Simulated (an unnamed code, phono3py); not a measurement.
# Phonon transport in Ge (Germanium, Fd-3m), part 3 of 3

Aim: the lattice thermal conductivity of Germanium against temperature, and which phonons carry it.

unnamed code; DFT LDA, scalar-relativistic, plane waves, PAW.

So far. Step 2 (A first coarse run): The start is under -1.2 GPa at this level and looks like a metal on this mesh. Step 4 (Relaxing to small residual forces and stress): The residual pressure is 0.0022 GPa, small enough for phonons. The relaxed cell has a = 5.622 Å (conventional setting).

### 6. A cheap rung (continued)

W/m/K. Kappa, by row:

```
T (K)  RTA xx  RTA yy  RTA zz  full xx  full yy  full zz  coherence part xx  coherence part yy  coherence part zz     ending  iterations  least Ritz value
   50   205.4   205.4   205.4    199.8    199.8    199.8           0.008517           0.008517           0.008517  converged           6             0.775
  100   104.1   104.1   104.1    102.1    102.1    102.1            0.06008            0.06008            0.06008  converged           7             0.709
  150   67.44   67.44   67.44    66.89    66.89    66.89             0.1005             0.1005             0.1005  converged           7             0.697
  200   50.49   50.49   50.49    50.48    50.48    50.48             0.1228             0.1228             0.1228  converged           7              0.69
  300   34.15   34.15   34.15    34.46    34.46    34.46             0.1408             0.1408             0.1408  converged           7             0.681
  400   26.01   26.01   26.01    26.38    26.38    26.38             0.1448             0.1448             0.1448  converged           7             0.675
  500   21.07   21.07   21.07    21.44    21.44    21.44             0.1443             0.1443             0.1443  converged           7             0.671
  600   17.74   17.74   17.74    18.08    18.08    18.08             0.1426             0.1426             0.1426  converged           7             0.668
  800    13.5    13.5    13.5    13.81    13.81    13.81             0.1391             0.1391             0.1391  converged           7             0.664
 1000   10.92   10.92   10.92    11.18    11.18    11.18             0.1367             0.1367             0.1367  converged           7             0.661
```

This rung gives 34.1 W/(m K) at 300 K by relaxation time, but with 16 atoms, 1 neighbour distance inside the cutoff and a 11×11×11 mesh it is a test, not the conductivity of the crystal.

### 7. A first try at the third-order batch, third order supercell 3×3×3, pair cutoff 4.125 Å

This batch did not finish: the script that drives the runs cut it off, as soon as it could not fit the time left for it.

File input.yaml:

```yaml
crystal:
  lattice:
    - [0.0, 2.8110171274, 2.8110171274]
    - [2.8110171274, 0.0, 2.8110171274]
    - [2.8110171274, 2.8110171274, 0.0]
  atoms:
    - { symbol: Ge, position: [0.0, 0.0, 0.0] }
    - { symbol: Ge, position: [0.25, 0.25, 0.25] }
kpoints:
  mp_grid: { grid: [12, 12, 12] }
hamiltonian:
  xc: lda
scf:
  occupations: { method: methfessel_paxton, width: 0.2 }
output:
  eigenvalues: true
phonons:
  method: fd
  qmesh: [6, 6, 6]
  temperatures: { t_max: 1000, t_step: 50 }
  qpath:
    path:
      - [[0.0, 0.0, 0.0], [0.5, 0.0, 0.5], [0.625, 0.25, 0.625]]
      - [[0.375, 0.375, 0.75], [0.0, 0.0, 0.0], [0.5, 0.5, 0.5], [0.5, 0.25, 0.75], [0.5, 0.0, 0.5]]
    npoints: 10
  third_order: { supercell: [3, 3, 3], pair_cutoff: 4.125 }
  lattice_thermal_conductivity:
    qmesh: [19, 19, 19]
    temperatures: [50.0, 100.0, 150.0, 200.0, 300.0, 400.0, 500.0, 600.0, 800.0, 1000.0]
    isotope_mass_variance: [{ species: Ge, variance: 0.0005867 }]
  dielectric: false
```

Started as:

```console
$ dft run input.yaml --threads 16 --pin off --max-ram 30720MiB --backend cpu --events-out ev --progress --plain --runs-dir out
```

Numbers of over 12 decimals in the logs are rounded to 6 here.

The log of the run:

```text
Engine: dft, aarch64-unknown-linux-gnu
Pseudopotentials: kind: paw
Pseudopotential: Ge, paw, valence charge 14, recommended cutoff 420 eV (normal), Ge.paw
Functional definition: SPW92
  exchange = slater_x
  correlation = pw_c
Crystal: 12 atoms, lattice volume = 266.546 Å³
Basis set: ecut = 420 eV, 5219 PW (Γ), FFT grids on a1, a1+a2, 2a1+a3
Bands: 108, of which v1, the nominal top of the filled ones, is band 84 counted from 1 (83 counted from 0)
Symmetry: 24 space group operations
k-points: 94 of 288
Non-local potential: Ge, projectors of the file, l = 0: 2, l = 1: 2, l = 2: 3, l = 3: 1
PAW form: soft (Blöchl's): semilocal exchange-correlation on the pseudo side does not see the compensation charge
PAW frozen core: Ge, regenerated for the run's functional, and the local potential with it (the file was generated under x = pbe(κ = 0.804, μ = 0.219515), c = pbe(β = 0.066725))
PAW one-centre angular grid: Ge, 590 points (default); XC on 64 Gauss nodes
Initial density: handed on by an earlier stage of this run
Initial wavefunctions: those handed on with the density
Functional: x = slater, c = lda
SCF iter   1: F=—  HF=-50588.634122 eV  |F-HF|=—  |Δ(HF+E_count)|=         —  Δρ=3.47e-8  dr2=1.86e-12  ethr=1.00e-12  ⟨swp⟩=3.0  Hψ=25322  notcnv=0
preconditioner: auto → Kerker (q_TF=auto, 2.526 Å⁻¹)  [metal: Δε(μ)=0.103 eV  Ē_g=23.527 eV  σ=0.200 eV  W_gap=0.39  n_scr=76 (ndim 8)  ℏωp=29.5 eV  f_vac=0.053  D(μ)=0.43/eV (n_scr^D=0)]
SCF iter   2: F=-50588.634122 eV  HF=-50588.634122 eV  |F-HF|=1.46e-11  |Δ(HF+E_count)|=  1.46e-11  S|Δr|=    0.00e0  Δρ=2.18e-8  dr2=7.29e-13  ethr=1.00e-12  ⟨swp⟩=2.0  Hψ=18428  notcnv=0
SCF 1 converged in 2 iterations: F = -50588.634122 eV  dr2 = 7.29e-13
[...]
Symmetry: 1 space group operations
k-points: 148 of 288 (time reversal used)
[...]
SCF 2 converged in 9 iterations: F = -50588.634087 eV  dr2 = 5.38e-12
[...]
SCF 3 converged in 4 iterations: F = -50588.634087 eV  dr2 = 1.13e-12
[...]
Symmetry: 2 space group operations
k-points: 94 of 288 (time reversal used)
[...]
SCF 4 converged in 10 iterations: F = -50588.634086 eV  dr2 = 9.35e-13
[...]
SCF 5 converged in 4 iterations: F = -50588.634086 eV  dr2 = 1.16e-12
[...]
k-points: 92 of 288
[...]
SCF 6 converged in 2 iterations: F = -50588.634123 eV  dr2 = 5.54e-13
[...]
k-points: 92 of 288 (time reversal used)
[...]
SCF 7 converged in 11 iterations: F = -50588.634084 eV  dr2 = 6.91e-13
[...]
SCF 8 converged in 4 iterations: F = -50588.634084 eV  dr2 = 1.18e-12
[...]
k-points: 86 of 288
[...]
k-points: 86 of 288 (time reversal used)
[...]
Symmetry: 48 space group operations
k-points: 74 of 288
[...]
k-points: 62 of 288
[...]
Symmetry: 96 space group operations
k-points: 44 of 288
[...]
Symmetry: 72 space group operations
k-points: 38 of 288
[...]
Bands: 486, of which v1, the nominal top of the filled ones, is band 378 counted from 1 (377 counted from 0)
k-points: 8 of 64
[...]
Symmetry: 12 space group operations
k-points: 13 of 64
[...]
eigensolver tolerance schedule: the retry pair's looser diagonalisation over-reported the residual by 404735.31 of it (diagonalisation noise at an unbounded share of the residual, at the tolerance the schedule requests for it); recorded, not acted on — ethr = c·dr2/N_el stays at c = 1.0e-1
[...]
SCF 43 converged in 4 iterations: F = -227648.853546 eV  dr2 = 8.38e-11
[...]
Symmetry: 6 space group operations
k-points: 13 of 64 (time reversal used)
[...]
SCF 44 converged in 10 iterations: F = -227648.848238 eV  dr2 = 4.34e-10
k-points: 24 of 64 (time reversal used)
[...]
SCF 45 converged in 11 iterations: F = -227648.836864 eV  dr2 = 1.80e-10
[...]
SCF 46 converged in 10 iterations: F = -227648.849286 eV  dr2 = 3.54e-10
[...]
```

Elapsed: 41 min, on 16 threads of Arm Neoverse N1, shared host.

The run was cut off at the time limit after its SCF cycle had converged; no result of it is taken.

### 8. What came out

```json
{"conductivity": "not obtained on sound settings"}
```

No conductivity was obtained: the third-order run did not finish in the time allowed.

Computed beside measured:

| quantity | measured | LDA |
| --- | --- | --- |
| lattice constant a (Å) | 5.658 | 5.622 (-0.6 %) |
| Raman mode, Ge-Ge mode (zone-centre … (cm⁻¹) | 301 | 288 (-4.4 %) |

Measured values from pmc:9151678 (2022) and pmc:5150248 (2016).

**Verdict.** The lattice constant a is off by -0.6 %: good agreement. The Raman mode is off by -4.4 %: fair agreement. The grades are ours: good and fair within 0.7 and 1.5 % for the lattice constant a and 3 and 7 % for the Raman mode. Zero-point motion and thermal expansion (measured at up to 300 K) are not in the computed lattice constants and Raman mode.

[Logs are printed without paths, hosts, clocks, repeated set-up lines and the standing remarks that a program may print on its own settings, such as how far it seeks lower states.]

[Hosts, paths, dates, database ids (printed as entryN), source tags and the programs' standing remarks are cut or masked in the printed files.]

[A step with changed settings may run another functional than the one named; its input shows which.]

[Pressures of single members of a volume series are the stress at the run's cutoff; with an incomplete basis they can lie off −dE/dV of the same runs, and they are not shown converged.]
